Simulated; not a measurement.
## An extra electron or hole in glassy 73SiO2-11CaO-11MgO-5SnO2 (mol %) (122 atoms)

Does an extra electron or hole in glassy 73SiO2-11CaO-11MgO-5SnO2 (mol %) (122 atoms) stay spread out, or do the atoms trap it?

Calculated with an electronic-structure code; Kohn-Sham DFT, revPBE, PAW (set soft_2), plane waves.

## Step 1: Set-up

The cell holds 122 atoms: 32 Si, 5 Ca, 5 Mg, 2 Sn and 78 O. Its edges and angles: a = 11.792 Å, b = 11.792 Å, c = 11.792 Å, α = 90.0°, β = 90.0°, γ = 90.0°. 122 atoms (32 Si, 5 Ca, 5 Mg, 2 Sn, 78 O) placed at random at 2.56 g/cm³, melted at 4000 K for 10 ps at fixed volume with the Morse and Coulomb pair potential with partial charges (Pedone, Malavasi, Menziani, Cormack and Segre, J. Phys. Chem. B 110, 11780 (2006)). Quenched from 4000 K to 300 K at 50 K/ps and fixed volume, held 10 ps at zero pressure.

What the set-up can't give: The quench rate of 50 K/ps is many orders above laboratory rates, so the cell is likely richer in defects and strain than a real sample. The network of bonds at the start is that of the classical potential that made the cell, and needn't be the one that DFT or experiment would give. Sampling is at Γ alone, for a cell whose shortest periodic width is 12 Å.

## Step 2: Single point at the start

A single point comes first, to see the forces before anything moves.

The input, input.yaml:

```yaml
crystal:
  lattice:
    - [11.79248, 0.0, 0.0]
    - [0.0, 11.79248, 0.0]
    - [0.0, 0.0, 11.79248]
  atoms:
    - { symbol: Si, position: [0.32698, 0.51329, 0.61361] }
    - { symbol: Si, position: [0.05152, 0.6833, 0.46069] }
    - { symbol: Si, position: [0.46228, 0.95222, 0.72062] }
    - { symbol: Si, position: [0.21243, 0.39085, 0.91757] }
    - { symbol: Si, position: [0.80392, 0.32236, 0.37988] }
    - { symbol: Si, position: [0.30663, 0.54032, 0.18957] }
    - { symbol: Si, position: [0.40314, 0.22299, 0.28088] }
    - { symbol: Si, position: [0.80629, 0.3177, 0.10524] }
    - { symbol: Si, position: [0.95394, 0.62767, 0.87986] }
    - { symbol: Si, position: [0.5162, 0.03085, 0.96836] }
    - { symbol: Si, position: [0.63357, 0.47861, 0.99012] }
    - { symbol: Si, position: [0.8749, 0.09023, 0.72859] }
    - { symbol: Si, position: [0.70529, 0.72051, 0.98351] }
    - { symbol: Si, position: [0.43879, 0.29541, 0.0287] }
    - { symbol: Si, position: [0.63965, 0.08673, 0.57973] }
    - { symbol: Si, position: [0.60424, 0.03889, 0.32977] }
    - { symbol: Si, position: [0.08888, 0.44061, 0.55464] }
    - { symbol: Si, position: [0.10967, 0.39156, 0.16771] }
    - { symbol: Si, position: [0.44485, 0.82797, 0.34278] }
    - { symbol: Si, position: [0.13492, 0.16627, 0.28218] }
    - { symbol: Si, position: [0.44308, 0.57672, 0.39637] }
    - { symbol: Si, position: [0.33245, 0.61534, 0.9432] }
    - { symbol: Si, position: [0.9488, 0.10804, 0.46919] }
    - { symbol: Si, position: [0.77118, 0.7417, 0.22661] }
    - { symbol: Si, position: [0.73528, 0.06071, 0.09467] }
    - { symbol: Si, position: [0.35182, 0.8463, 0.08123] }
    - { symbol: Si, position: [0.22548, 0.05252, 0.64649] }
    - { symbol: Si, position: [0.6693, 0.52629, 0.71903] }
    - { symbol: Si, position: [0.12856, 0.92279, 0.19214] }
    - { symbol: Si, position: [0.46255, 0.68123, 0.74452] }
    - { symbol: Si, position: [0.20897, 0.87364, 0.44885] }
    - { symbol: Si, position: [0.84833, 0.86151, 0.44516] }
    [... 84 atom lines left out ...]
    - { symbol: O, position: [0.21444, 0.17969, 0.60203] }
    - { symbol: O, position: [0.89282, 0.96644, 0.78189] }
    - { symbol: O, position: [0.40642, 0.40712, 0.61088] }
    - { symbol: O, position: [0.13961, 0.0394, 0.75205] }
    - { symbol: O, position: [0.64224, 0.01946, 0.0069] }
    - { symbol: O, position: [0.02595, 0.64018, 0.99561] }
kpoints:
  mp_grid: { grid: [1, 1, 1] }
hamiltonian:
  xc: revpbe
scf:
  occupations: { method: fixed }
output:
  forces: true
```

On the command line:

```sh
> dft run input.yaml --threads 4 --pin off --max-ram 8192MiB --backend cpu --events-out ev --progress --plain --runs-dir out
```

Numbers of over 12 decimals in the logs are rounded to 6 here.

The program printed:

```text
[...]
Pseudopotentials: kind: paw
Pseudopotential: Si, paw, valence charge 4, recommended cutoff 420 eV (normal), Si.paw
Pseudopotential: Ca, paw, valence charge 10, recommended cutoff 420 eV (normal), Ca.paw
Pseudopotential: Mg, paw, valence charge 10, recommended cutoff 420 eV (normal), Mg.paw
Pseudopotential: Sn, paw, valence charge 14, recommended cutoff 420 eV (normal), Sn.paw
Pseudopotential: O, paw, valence charge 6, recommended cutoff 420 eV (normal), O.paw
[... 5 lines on functional and potentials left out ...]
Crystal: 122 atoms, lattice volume = 1639.893 Å³
Basis set: ecut = 420 eV, 31967 PW (Γ), exchange–correlation on 160×160×160 points (8 copies of the dense FFT grid, shifted against one another)
Bands: 484, of which v1, the nominal top of the filled ones, is band 362 counted from 1 (361 counted from 0)
Symmetry: 1 space group operations
Space group: P1 (ITA 1), of the structure as read, at distance tolerance 1.2e-4 Å
k-points: 1
[... 16 lines on functional and potentials left out ...]
Initial density: superposition of atomic densities (neutral atoms: chi_scale 0, normalization atom), corrected by the library's trained network
Initial wavefunctions: pseudopotential atomic-orbital guess
[...]
SCF iter   1: F=—  HF=-95686.681463 eV  |F-HF|=—  |Δ(HF+E_count)|=         —  Δρ=3.55e-3  dr2=2.31e-1  ethr=1.77e-3  ⟨swp⟩=6.0  Hψ=2200  notcnv=0  defer=120
preconditioner: auto → Resta (q_TF=auto, 2.381 Å⁻¹)  ε∞=3.0  [insulator: Δε(μ)=3.183 eV  Ē_g=16.831 eV  n_scr=364 (ndim 8)  ℏωp=23.8 eV  f_vac=0.152  ε∞_Penn≈3.0]
SCF iter   2: F=—  HF=-95686.662821 eV  |F-HF|=—  |Δ(HF+E_count)|=   1.86e-2  Δρ=1.84e-3  dr2=4.08e-2  ethr=3.20e-5  ⟨swp⟩=4.0  Hψ=796  notcnv=0  defer=120
SCF iter   3: F=—  HF=-95686.669217 eV  |F-HF|=—  |Δ(HF+E_count)|=   6.40e-3  Δρ=7.19e-4  dr2=1.14e-2  ethr=5.64e-6  ⟨swp⟩=4.0  Hψ=704  notcnv=0  defer=111
automatic band count: iteration 3 solves 475 bands in place of 484: the levels show a gap, and the empty bands left out lie too high to hold charge; the band table lists the bands solved (type scf.n_extra_bands for more)
SCF iter   4: F=—  HF=-95686.671043 eV  |F-HF|=—  |Δ(HF+E_count)|=   1.83e-3  Δρ=2.35e-4  dr2=9.48e-4  ethr=1.57e-6  ⟨swp⟩=4.0  Hψ=710  notcnv=0  defer=111
SCF iter   5: F=—  HF=-95686.671383 eV  |F-HF|=—  |Δ(HF+E_count)|=   3.40e-4  Δρ=1.16e-4  dr2=2.16e-4  ethr=1.31e-7  ⟨swp⟩=2.0  Hψ=707  notcnv=0  defer=111
[...]
SCF iter   9: F=—  HF=-95686.670544 eV  |F-HF|=—  |Δ(HF+E_count)|=   7.21e-7  Δρ=2.62e-6  dr2=1.07e-7  ethr=1.08e-10  ⟨swp⟩=3.0  Hψ=706  notcnv=0  defer=111
SCF iter  10: F=-95686.670544 eV  HF=-95686.670544 eV  |F-HF|=1.07e-8  |Δ(HF+E_count)|=   6.75e-8  Δρ=1.19e-6  dr2=1.92e-8  ethr=1.38e-11  ⟨swp⟩=4.0  Hψ=1534  notcnv=0
SCF 1 converged in 10 iterations: F = -95686.670544 eV  dr2 = 1.92e-8
[...]
SCF converged after 10 iterations
Free energy (F): -95686.670544 eV
Harris-Foulkes:  -95686.670544 eV  (|F-HF|=1.07e-8)
Internal energy: -95686.670544 eV  (E = F + TS)
E sigma→0 (E₀):  -95686.670544 eV
Fermi energy:    4.274074 eV
--- Per-component energies (eV) ---
[...]
Σ components = -95686.670544   (vs F -95686.670544, Δ=0.00e0)
--- Forces (eV/Å), atoms counted from 1 ---
  atom   1  Si    -0.56579217     0.11140883    -3.55049070
  atom   2  Si    -0.23153184     1.90259047    -1.25053697
  atom   3  Si     0.56815786     0.60164724    -1.10761508
  atom   4  Si     1.06504478     0.84964315     1.50470003
[...]
atom 122  O      1.08557391     0.38720055    -0.50727744
  max |Σ_I F_I| component: 1.48e-4 eV/Å
```

Elapsed: 21 s, on 4 threads of Arm Neoverse V2, shared host; peak memory 2.2 GiB; 82 s of CPU time.

The r.m.s. force at the start is 1.3 eV/Å.

## Step 3: Relaxation

The atoms are relaxed in the fixed cell, aiming at the force tolerance of the input.

The input, input.yaml:

```yaml
crystal:
  lattice:
    - [11.79248, 0.0, 0.0]
    - [0.0, 11.79248, 0.0]
    - [0.0, 0.0, 11.79248]
  atoms:
    [... the 122 atom lines of step 2 ...]
kpoints:
  mp_grid: { grid: [1, 1, 1] }
hamiltonian:
  xc: revpbe
scf:
  occupations: { method: fixed }
output:
  forces: true
relax:
  f_tol: 0.05
  max_steps: 120
```

The program printed:

```text
[...]
Crystal: 122 atoms, lattice volume = 1639.893 Å³
Basis set: ecut = 420 eV, 31967 PW (Γ), exchange–correlation on 160×160×160 points (8 copies of the dense FFT grid, shifted against one another)
Bands: 484, of which v1, the nominal top of the filled ones, is band 362 counted from 1 (361 counted from 0)
Symmetry: 1 space group operations
[...]
k-points: 1
[...]
SCF iter   1: F=—  HF=-95686.681463 eV  |F-HF|=—  |Δ(HF+E_count)|=         —  Δρ=3.55e-3  dr2=2.31e-1  ethr=1.77e-3  ⟨swp⟩=6.0  Hψ=2200  notcnv=0  defer=120
[...]
SCF iter   7: F=-95686.670542 eV  HF=-95686.670542 eV  |F-HF|=5.86e-7  |Δ(HF+E_count)|=   1.90e-5  Δρ=1.67e-5  dr2=4.16e-6  ethr=2.83e-9  ⟨swp⟩=4.0  Hψ=1193  notcnv=0
SCF 1 converged in 7 iterations: F = -95686.670542 eV  dr2 = 4.16e-6
[...]
relax step   1: F+E_penalty+E_count = -95686.67054218 eV  Δ(F+E_penalty+E_count) = +0.000e0 eV  max|allowed force component| = 4.611e0 eV/Å  Δτ_max = 0.0000 Å  (7 SCF iters, dr2 threshold 6.25e-5 eV, accepted)
[... from here on, the SCF cycles and remarks between the steps are left out ...]
relax step   2: F+E_penalty+E_count = -95692.15512121 eV  Δ(F+E_penalty+E_count) = -5.485e0 eV  max|allowed force component| = 3.176e0 eV/Å  Δτ_max = 0.1950 Å  (7 SCF iters, dr2 threshold 1.00e-4 eV, accepted)
relax step   3: F+E_penalty+E_count = -95695.20325964 eV  Δ(F+E_penalty+E_count) = -3.048e0 eV  max|allowed force component| = 1.069e0 eV/Å  Δτ_max = 0.1945 Å  (8 SCF iters, dr2 threshold 1.00e-4 eV, accepted)
relax step   4: F+E_penalty+E_count = -95695.96918086 eV  Δ(F+E_penalty+E_count) = -7.659e-1 eV  max|allowed force component| = 9.925e-1 eV/Å  Δτ_max = 0.1955 Å  (7 SCF iters, dr2 threshold 1.00e-4 eV, accepted)
relax step   5: F+E_penalty+E_count = -95696.31320234 eV  Δ(F+E_penalty+E_count) = -3.440e-1 eV  max|allowed force component| = 4.039e-1 eV/Å  Δτ_max = 0.1358 Å  (7 SCF iters, dr2 threshold 1.00e-4 eV, accepted)
relax step   6: F+E_penalty+E_count = -95696.53517948 eV  Δ(F+E_penalty+E_count) = -2.220e-1 eV  max|allowed force component| = 2.913e-1 eV/Å  Δτ_max = 0.2000 Å  (7 SCF iters, dr2 threshold 2.70e-5 eV, accepted)
relax step   7: F+E_penalty+E_count = -95696.68951932 eV  Δ(F+E_penalty+E_count) = -1.543e-1 eV  max|allowed force component| = 2.158e-1 eV/Å  Δτ_max = 0.1950 Å  (7 SCF iters, dr2 threshold 1.41e-5 eV, accepted)
relax step   8: F+E_penalty+E_count = -95696.74542275 eV  Δ(F+E_penalty+E_count) = -5.590e-2 eV  max|allowed force component| = 3.469e-1 eV/Å  Δτ_max = 0.1952 Å  (7 SCF iters, dr2 threshold 2.42e-5 eV, accepted)
relax step   9: F+E_penalty+E_count = -95696.76508660 eV  Δ(F+E_penalty+E_count) = -1.966e-2 eV  max|allowed force component| = 5.429e-1 eV/Å  Δτ_max = 0.2000 Å  (7 SCF iters, dr2 threshold 6.61e-5 eV, accepted)
relax step  10: F+E_penalty+E_count = -95696.80147423 eV  Δ(F+E_penalty+E_count) = -3.639e-2 eV  max|allowed force component| = 3.870e-1 eV/Å  Δτ_max = 0.1885 Å  (6 SCF iters, dr2 threshold 1.00e-4 eV, accepted)
relax step  11: F+E_penalty+E_count = -95696.78799310 eV  Δ(F+E_penalty+E_count) = +1.348e-2 eV  max|allowed force component| = 2.342e-1 eV/Å  Δτ_max = 0.2000 Å  (7 SCF iters, dr2 threshold 7.61e-5 eV, rejected (line search))
relax step  12: F+E_penalty+E_count = -95696.83994090 eV  Δ(F+E_penalty+E_count) = -3.847e-2 eV  max|allowed force component| = 1.028e-1 eV/Å  Δτ_max = 0.0964 Å  (9 SCF iters, accepted)
relax step  13: F+E_penalty+E_count = -95696.80291018 eV  Δ(F+E_penalty+E_count) = +3.703e-2 eV  max|allowed force component| = 2.606e-1 eV/Å  Δτ_max = 0.1000 Å  (10 SCF iters, rejected (line search))
relax step  14: F+E_penalty+E_count = -95696.83325903 eV  Δ(F+E_penalty+E_count) = +6.682e-3 eV  max|allowed force component| = 1.966e-1 eV/Å  Δτ_max = 0.0500 Å  (9 SCF iters, rejected (line search))
relax step  15: F+E_penalty+E_count = -95696.84803794 eV  Δ(F+E_penalty+E_count) = -8.097e-3 eV  max|allowed force component| = 3.217e-2 eV/Å  Δτ_max = 0.0250 Å  (9 SCF iters, accepted)
SCF converged after 9 iterations
Free energy (F): -95696.848038 eV
[...]
Internal energy: -95696.848038 eV  (E = F + TS)
E sigma→0 (E₀):  -95696.848038 eV
Fermi energy:    4.003068 eV
[...]
Σ components = -95696.848038   (vs F -95696.848038, Δ=0.00e0)
--- Forces (eV/Å), atoms counted from 1 ---
  atom   1  Si    -0.01865203    -0.01479614     0.00092823
  atom   2  Si    -0.00582834    -0.00181599    -0.00433766
  atom   3  Si     0.00657296     0.01263883     0.00072740
  atom   4  Si    -0.01273724    -0.01431010    -0.00747877
[...]
atom 122  O      0.00114108     0.00554118     0.02015346
  max |Σ_I F_I| component: 7.53e-5 eV/Å
--- Relaxed structure (15 steps of the walk, 12 accepted, 0 SCFs on fresh bases) ---
  F+E_penalty+E_count = -95696.84803794 eV   max|allowed force component| = 3.217e-2 eV/Å
  atoms:
    - { symbol: Si, position: [0.325226, 0.521041, 0.597292] }
    - { symbol: Si, position: [0.048303, 0.684705, 0.461712] }
    - { symbol: Si, position: [0.477039, 0.954174, 0.723601] }
    - { symbol: Si, position: [0.212601, 0.383910, 0.921115] }
[...]
- { symbol: O, position: [0.038978, 0.668980, 0.989444] }
```

Run time: 4.1 min. Hardware: 4 threads; peak memory 2.2 GiB; 16 min of CPU time.

The relaxation converged after 15 steps, 10.2 eV below its start, with a largest force component of 0.032 eV/Å.

[end of part 1 of 4]

[Logs are printed without paths, hosts, clocks, repeated set-up lines and the standing remarks that a program may print on its own settings, such as how far it seeks lower states.]

[Hosts, paths, dates, database ids (printed as entryN), source tags and the programs' standing remarks are cut or masked in the printed files.]
